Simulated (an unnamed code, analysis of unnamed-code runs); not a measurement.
# How often does O try the jump in SnO2 (P4_2/mnm)?, part 2 of 2

Aim: the prefactor of a hop in SnO2 (P4_2/mnm) (V_O hop (2.9 Å), charge 0) from the modes of the moving atom at the start and at the top of a path found beforehand. Model: a cell of 72 host atoms with 1 O taken out.

unnamed code; plane-wave PAW DFT, PBEsol; finite-difference force constants of the moving atom alone.

So far. Step 2 (Vibrations of the moving atom at the start point): The three modes are 244, 492 and 590 cm⁻¹: all real, a minimum for this atom with the others held.

## Step 3: Vibrations of the moving atom at the top of the path

The same at the top, where the mode along the path should be imaginary.

Input file q0.top.modes/input.yaml:

```yaml
crystal:
  lattice:
    - [9.53680188, 0.0, 0.0]
    - [0.0, 9.53680188, 0.0]
    - [0.0, 0.0, 9.63728464]
  atoms:
    - { symbol: Sn, position: [0.24193055, 0.24468006, 0.15927219] }
    - { symbol: Sn, position: [0.00048211, -0.00578616, -0.00121937] }
[... 4 atom lines left out ...]
    - { symbol: Sn, position: [0.25422922, 0.2666611, 0.50357448] }
[... 1 atom line left out ...]
    - { symbol: O, position: [0.08377602, 0.39862099, 0.50183844] }
[... 2 atom lines left out ...]
    - { symbol: O, position: [0.34558728, 0.46243642, 0.43523645] }
[... 5 atom lines left out ...]
    - { symbol: O, position: [0.35244666, 0.34343971, 0.67832912] }
[... 3 atom lines left out ...]
    - { symbol: O, position: [0.40354884, 0.59252168, 0.16538872] }
[... 2 atom lines left out ...]
    - { symbol: Sn, position: [0.24069475, 0.75090562, 0.49787524] }
[... 2 atom lines left out ...]
    - { symbol: O, position: [0.14488848, 0.65897667, 0.33071976] }
[... 9 atom lines left out ...]
    - { symbol: O, position: [0.59283542, 0.39412471, 0.16312626] }
[... 5 atom lines left out ...]
    - { symbol: O, position: [0.60997723, 0.41023111, 0.49956139] }
[... 16 atom lines left out ...]
    - { symbol: Sn, position: [0.51665809, 0.49943283, 0.32628204] }
[... 2 atom lines left out ...]
    - { symbol: O, position: [0.64956663, 0.66150675, 0.3351095] }
[... 2 atom lines left out ...]
    - { symbol: Sn, position: [0.50591984, 0.49092105, 0.66802151] }
[... 3 atom lines left out ...]
    - { symbol: O, position: [0.84861139, 0.84868228, 0.66863356] }
  symmetry: { detect: false }
basis:
  ecutwfc: 420
  xc_grid: 2
hamiltonian:
  xc: pbesol
kpoints:
  mp_grid: { grid: [1, 1, 1], shift: [0.25, 0.25, 0.25] }
scf:
  occupations: { method: fixed }
  max_iter: 150
phonons:
  supercell: [1, 1, 1]
  displaced_sites: [11]
  amplitude: 0.02
```

Run with:

```console
$ dft run input.yaml --threads 4 --pin off --max-ram 14131MiB --backend cpu --events-out ev --progress --plain --runs-dir out
```

Numbers of over 12 decimals in the logs are rounded to 6 here.

Output:

```text
[...]
Crystal: 71 atoms, lattice volume = 876.517 Å³
Basis set: ecut = 420 eV, 17113 PW (Γ), exchange–correlation on 128×128×144 points (8 copies of the dense FFT grid, shifted against one another)
Bands: 380, of which v1, the nominal top of the filled ones, is band 309 counted from 1 (308 counted from 0)
Symmetry: 1 space group operations
k-points: 1
[...]
SCF iter   1: F=—  HF=-169153.340487 eV  |F-HF|=—  |Δ(HF+E_count)|=         —  Δρ=1.71e-2  dr2=2.23e0  ethr=1.77e-3  ⟨swp⟩=4.0  Hψ=1381  notcnv=0  defer=68
[...]
SCF iter  13: F=-169152.734977 eV  HF=-169152.734977 eV  |F-HF|=2.91e-11  |Δ(HF+E_count)|=  1.75e-10  Δρ=1.53e-7  dr2=1.95e-10  ethr=1.00e-12  ⟨swp⟩=15.0  Hψ=2448  notcnv=0
SCF 1 converged in 13 iterations: F = -169152.734977 eV  dr2 = 1.95e-10
[...]
SCF iter  10: F=-169152.731800 eV  HF=-169152.731800 eV  |F-HF|=5.82e-11  |Δ(HF+E_count)|=  1.46e-10  Δρ=8.84e-8  dr2=5.35e-11  ethr=1.00e-12  ⟨swp⟩=5.0  Hψ=1145  notcnv=0
SCF 2 converged in 10 iterations: F = -169152.731800 eV  dr2 = 5.35e-11
[...]
SCF iter   7: F=-169152.731576 eV  HF=-169152.731576 eV  |F-HF|=1.16e-10  |Δ(HF+E_count)|=  8.73e-11  Δρ=9.01e-8  dr2=5.51e-11  ethr=1.00e-12  ⟨swp⟩=5.0  Hψ=1145  notcnv=0
SCF 3 converged in 7 iterations: F = -169152.731576 eV  dr2 = 5.51e-11
[...]
SCF iter  11: F=-169152.734072 eV  HF=-169152.734072 eV  |F-HF|=8.73e-11  |Δ(HF+E_count)|=  8.73e-11  Δρ=6.21e-8  dr2=3.10e-11  ethr=1.00e-12  ⟨swp⟩=5.0  Hψ=1024  notcnv=0
SCF 4 converged in 11 iterations: F = -169152.734072 eV  dr2 = 3.10e-11
[...]
SCF iter   8: F=-169152.734761 eV  HF=-169152.734761 eV  |F-HF|=2.91e-11  |Δ(HF+E_count)|=  2.91e-11  Δρ=5.59e-8  dr2=2.39e-11  ethr=1.00e-12  ⟨swp⟩=4.0  Hψ=1022  notcnv=0
SCF 5 converged in 8 iterations: F = -169152.734761 eV  dr2 = 2.39e-11
[...]
SCF iter  10: F=-169152.733784 eV  HF=-169152.733784 eV  |F-HF|=0.00e0  |Δ(HF+E_count)|=  1.16e-10  Δρ=1.01e-7  dr2=8.19e-11  ethr=1.00e-12  ⟨swp⟩=5.0  Hψ=1145  notcnv=0
SCF 6 converged in 10 iterations: F = -169152.733784 eV  dr2 = 8.19e-11
[...]
SCF iter   7: F=-169152.733183 eV  HF=-169152.733183 eV  |F-HF|=5.82e-11  |Δ(HF+E_count)|=  5.82e-11  Δρ=8.14e-8  dr2=4.73e-11  ethr=1.00e-12  ⟨swp⟩=5.0  Hψ=1145  notcnv=0
SCF 7 converged in 7 iterations: F = -169152.733183 eV  dr2 = 4.73e-11
SCF converged after 13 iterations
Free energy (F): -169152.734977 eV
[...]
Internal energy: -169152.734977 eV  (E = F + TS)
E sigma→0 (E₀):  -169152.734977 eV
Fermi energy:    10.622113 eV
[...]
--- Forces (eV/Å), atoms counted from 1 ---
  atom   1  Sn    -0.00315791    -0.00419010     0.00629221
  atom   2  Sn    -0.00116251     0.00060225     0.00123973
  [... 4 atoms left out ...]
  atom   7  Sn    -0.00127321     0.02000133    -0.00086278
  [... 1 atom left out ...]
  atom   9  O     -0.00269761     0.00355193    -0.00028322
  [... 2 atoms left out ...]
  atom  12  O      0.00883497    -0.01874917     0.01481282
  [... 5 atoms left out ...]
  atom  18  O      0.00495462    -0.00059171     0.00097609
  [... 3 atoms left out ...]
  atom  22  O      0.00193595     0.00039700     0.00612824
  [... 2 atoms left out ...]
  atom  25  Sn    -0.00625333    -0.00253445    -0.00522591
  [... 2 atoms left out ...]
  atom  28  O     -0.00230339     0.00461498     0.00093886
  [... 15 atoms left out ...]
  atom  44  O     -0.00406789     0.00903756    -0.00465581
  [... 16 atoms left out ...]
  atom  61  Sn    -0.00787322    -0.00172322    -0.01814969
  [... 5 atoms left out ...]
  atom  67  Sn    -0.01266421    -0.00617734     0.00600866
  [... 4 atoms left out ...]
  max |Σ_I F_I| component: 2.44e-6 eV/Å
--- Band table (eV) ---
[...]
transpose residual: 4.2e-3 eV/Å²
[...]
frequencies among the named sites at Γ of the cell (cm⁻¹): -196.63 326.25 621.72
  unstable modes among the named sites: 1
  frequencies as built, with no sum rule (cm⁻¹): -196.64 326.25 621.72
  zero-point energy: 0.058767 eV/cell   skipped modes (ω ≤ 0): 1, of them read as no rigid motion or as one in doubt: 1 (1.000e0 modes/cell left out, lowest -196.63 cm⁻¹)
[...]
```

It took 2.8 min on 4 threads of Arm Neoverse V1, shared host; peak memory 1.9 GiB.

Read from the output:

| Property | Result |
| --- | --- |
| free energy | -169152.7350 eV |
| frequencies of moving atom | -196.6, 326.2, 621.7 cm⁻¹ (negative: imaginary) |

The three modes are 197i, 326 and 622 cm⁻¹: one imaginary, a saddle of first order for this atom with the others held.

## Step 4: Attempt frequency and hop rate

Analysis of the runs above: harmonic transition-state theory from the moving atom's modes alone (Vineyard), PBEsol.

It gives:

```yaml
attempt_frequency: 10.48 THz
```

Table of hop rate by temperature:

```
temperature (K)  hop rate (1/s)
            200         3.8e-33
            300         5.4e-18
            400         2.0e-10
            600         0.00749
            800            45.8
           1000            8570
```

## Step 5: Results

```yaml
attempt_frequency_attempt_frequency_and_hop_rate: 10.5 THz
```

**Reading.** The attempt frequency, the product of the three frequencies at the start over that of the two real ones at the top (Vineyard), is 10.5 THz. With the barrier of 1.80 eV it gives 7.5e-03 hops a second at 600 K along this one path; equivalent neighbouring sites multiply that. The host's atoms were held, though they move along the path too, so the prefactor is rough. Limits: one k-point off the zone centre stands for the whole zone; spin–orbit coupling, which can matter with heavy atoms, is left out.

[Logs are printed without paths, hosts, clocks, repeated set-up lines and the standing remarks that a program may print on its own settings, such as how far it seeks lower states.]

[Hosts, paths, dates, database ids (printed as entryN), source tags and the programs' standing remarks are cut or masked in the printed files.]
